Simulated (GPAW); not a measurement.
# How the form of the self-energy moves the gap of InS (Pnnm)

How much does the gap of InS (Pnnm) depend on the approximation to the self-energy?

Main program and level: GPAW 26.7.0; LDA and many-body steps on it, plane waves.

Report form: the programs' logs are mostly left out.

The database entry behind the starting cell differs from later determinations by our own check (old, unrefined inner coordinates), so it need not match the best structure at ambient conditions.

### Step 1. Set-up

The structure is orthorhombic, space group Pnnm (No. 58). The conventional cell has a = 4.443 Å, b = 10.642 Å, c = 3.940 Å, α = 90.00°, β = 90.00°, γ = 90.00°. In has 3 S at 2.56 to 2.58 Å and 1 In at 2.80 Å nearest. Nearest to S lie 3 In at 2.56 to 2.58 Å. Farther neighbours and most contacts between anions are not listed.

Structure file:

```cif
data_structure
_symmetry_space_group_name_H-M 'Pnnm'
_symmetry_Int_Tables_number 58
_cell_length_a 4.4430
_cell_length_b 10.6420
_cell_length_c 3.9400
_cell_angle_alpha 90.000
_cell_angle_beta 90.000
_cell_angle_gamma 90.000
_cell_volume 186.29
loop_
_atom_site_label
_atom_site_type_symbol
_atom_site_symmetry_multiplicity
_atom_site_Wyckoff_symbol
_atom_site_fract_x
_atom_site_fract_y
_atom_site_fract_z
_atom_site_occupancy
In1 In 4 g 0.12500 0.12100 0.00000 1
S1 S 4 g 0.99500 0.35500 0.00000 1
```

The cell and positions come from the Crystallography Open Database and are kept as given unless a step says otherwise.

### Step 2. Empty states on the mesh, 4×2×4 mesh, 159 bands

This step: GPAW 26.7.0; DFT, LDA, plane waves, PAW.

The sums over transitions need many empty states on a uniform mesh; this step solves for them.

File run.py:

```python
import json
import numpy as np
from gpaw.mpi import world
from gpaw import GPAW

calc = GPAW('gs.gpw').fixed_density(kpts={'size': (4, 2, 4), 'gamma': True},
    nbands=185,
    convergence={'bands': 159},
    txt='nscf.txt')
calc.write('full.gpw', mode='all')
res = {}
kpts = calc.get_ibz_k_points()
res['kpts'] = kpts
res['eigenvalues'] = [calc.get_eigenvalues(kpt=k) for k in range(len(kpts))]
res['n_electrons'] = calc.get_number_of_electrons()

if world.rank == 0:
    with open('result.json', 'w') as f:
        json.dump(res, f, default=lambda x: x.tolist())
```

Started as:

```bash
mpirun -n 4 gpaw python run.py
```

Run time: 2.1 min. Hardware: 4 MPI ranks of Arm Neoverse V1, shared host; peak memory 1.2 GiB.

Numbers from this step:

- gap: 1.027 eV
- k of the valence top: 0.5, 0.5, 0
- k of the conduction bottom: 0.5, 0.5, 0.5
- least direct gap: 1.806 eV
- k points computed: 18
- lowest point of the top converged band, above the valence top: 36.20 eV

On this mesh the gap is 1.027 eV.

### Step 3. G0W0, Godby-Needs plasmon pole

Now the one-shot GW correction: screening in the RPA, then the self-energy of the levels asked for.

This step: G0W0 with a vertex from the rALDA kernel on LDA, plane waves, PAW.

File run.py:

```python
import json
import numpy as np
from gpaw.mpi import world
from gpaw.response.g0w0 import G0W0

gw = G0W0('full.gpw',
    filename='gw',
    kpts=[0, 15, 17],
    bands=(36, 40),
    ecut=50,
    nbands=149,
    integrate_gamma='WS',
    ppa=True,
    xc='rALDA',
    fxc_mode=None,
    fxc_modes=['GWP', 'GWS', 'GWG'],
    do_GW_too=True)
gw.calculate()
res = {mode: {k: v for k, v in r.items() if k != 'sigma_eskwn'}
       for mode, r in gw.all_results.items()}

if world.rank == 0:
    with open('result.json', 'w') as f:
        json.dump(res, f, default=lambda x: x.tolist())
```

Started as:

```bash
mpirun -n 4 gpaw python run.py
```

Wall time 12 min (4 MPI ranks); peak memory 6.2 GiB.

This step gave:

| Quantity | Value |
| --- | --- |
| gap with the vertex in the polarisability | 1.753 eV |
| gap with the vertex in the self-energy | 1.898 eV |
| gap with the vertex in both | 1.843 eV |
| G0W0 gap on the points computed | 1.813 eV |
| least direct G0W0 gap on the computed points | 2.473 eV |
| Z at the valence top | 0.7845 |
| Z at the conduction bottom | 0.7986 |
| starting gap on the mesh | 1.027 eV |
| k of the valence top | 0.5, 0.5, 0 |
| k of the conduction bottom | 0.5, 0.5, 0.5 |

The gap on the mesh goes from 1.03 eV to 1.81 eV, a correction of +0.79 eV.

### Step 4. G0W0 with rALDA vertex

Edit run.py of step 3 so:

```diff
@@ -9,4 +9,4 @@
     bands=(36, 40),
-    ecut=50,
-    nbands=149,
+    ecut=30,
+    nbands=69,
     integrate_gamma='WS',
@@ -14,5 +14,3 @@
     xc='rALDA',
-    fxc_mode=None,
-    fxc_modes=['GWP', 'GWS', 'GWG'],
-    do_GW_too=True)
+    fxc_mode='GWG')
 gw.calculate()
```

Started as:

```bash
mpirun -n 4 gpaw python run.py
```

It took 3 min on 4 MPI ranks; peak memory 3.5 GiB.

This step gave:

* quasiparticle gap on the points computed: 1.925 eV
* least direct quasiparticle gap on the computed points: 2.607 eV
* Z at the valence top: 0.7929
* Z at the conduction bottom: 0.8086
* starting gap on the mesh: 1.027 eV
* k of the valence top: 0.5, 0.5, 0
* k of the conduction bottom: 0.5, 0.5, 0.5

Against G0W0 in GPAW (4×2×4 mesh, 149 bands, screening to 50 eV, Godby-Needs plasmon pole), the gap moves by +0.112 eV.

### Step 5. Side by side

Times are wall times on 4 MPI ranks of Arm Neoverse V1, shared host, good to a factor of about two.

```csv
run,mesh,bands,screening cutoff (eV),DFT gap (eV),gap on the mesh (eV),direct (eV),time
"G0W0, Godby-Needs plasmon pole",4×2×4,149,50,1.027,1.813,2.473,12 min
G0W0 with rALDA vertex,4×2×4,69,30,1.027,1.925,2.607,3 min
```

### Step 6. Summary of results

```json
{
  "G0W0, Godby-Needs plasmon pole": "1.813 eV",
  "G0W0 with rALDA vertex": "1.925 eV",
  "known limits": "not at the basis limit; no spin-orbit coupling; coarse k mesh"
}
```

What this shows: G0W0 with rALDA vertex: +0.112 eV against G0W0, Godby-Needs plasmon pole, at other bands or cutoff, so not like for like. With the rALDA kernel as a vertex the gap is 1.75 eV (in the polarisability), 1.90 eV (in the self-energy) and 1.84 eV (in both), against 1.81 eV without. Bands and cutoff are finite, so the gap is not at the basis limit. The miss can reach some tenths of an eV and take either sign; the mesh is an error of its own. These stock PAW sets were not made for GW. In the G0W0 runs levels were corrected at 3 k points alone, so a gap called «on the mesh» is the least over those, and an edge elsewhere would be missed. The 4×2×4 mesh is coarse for this cell, which bears on the long-range parts of exchange and screening. Mesh or cutoff lie under what a gap needs, so these runs test behaviour and cost; their gaps are not to be quoted. The many-body steps are scalar-relativistic: spin-orbit coupling is not in them.

[Paths, hosts, dates, memory and timing lines, banners, echoed tables and standing remarks are left out of the program output.]

[Logs are printed without paths, hosts, clocks, repeated set-up lines and the standing remarks that a program may print on its own settings, such as how far it seeks lower states.]

[Runs of the session that timed out or met a known fault of the program may be left out.]

[Hosts, paths, dates, database ids (printed as entryN), source tags and the programs' standing remarks are cut or masked in the printed files.]
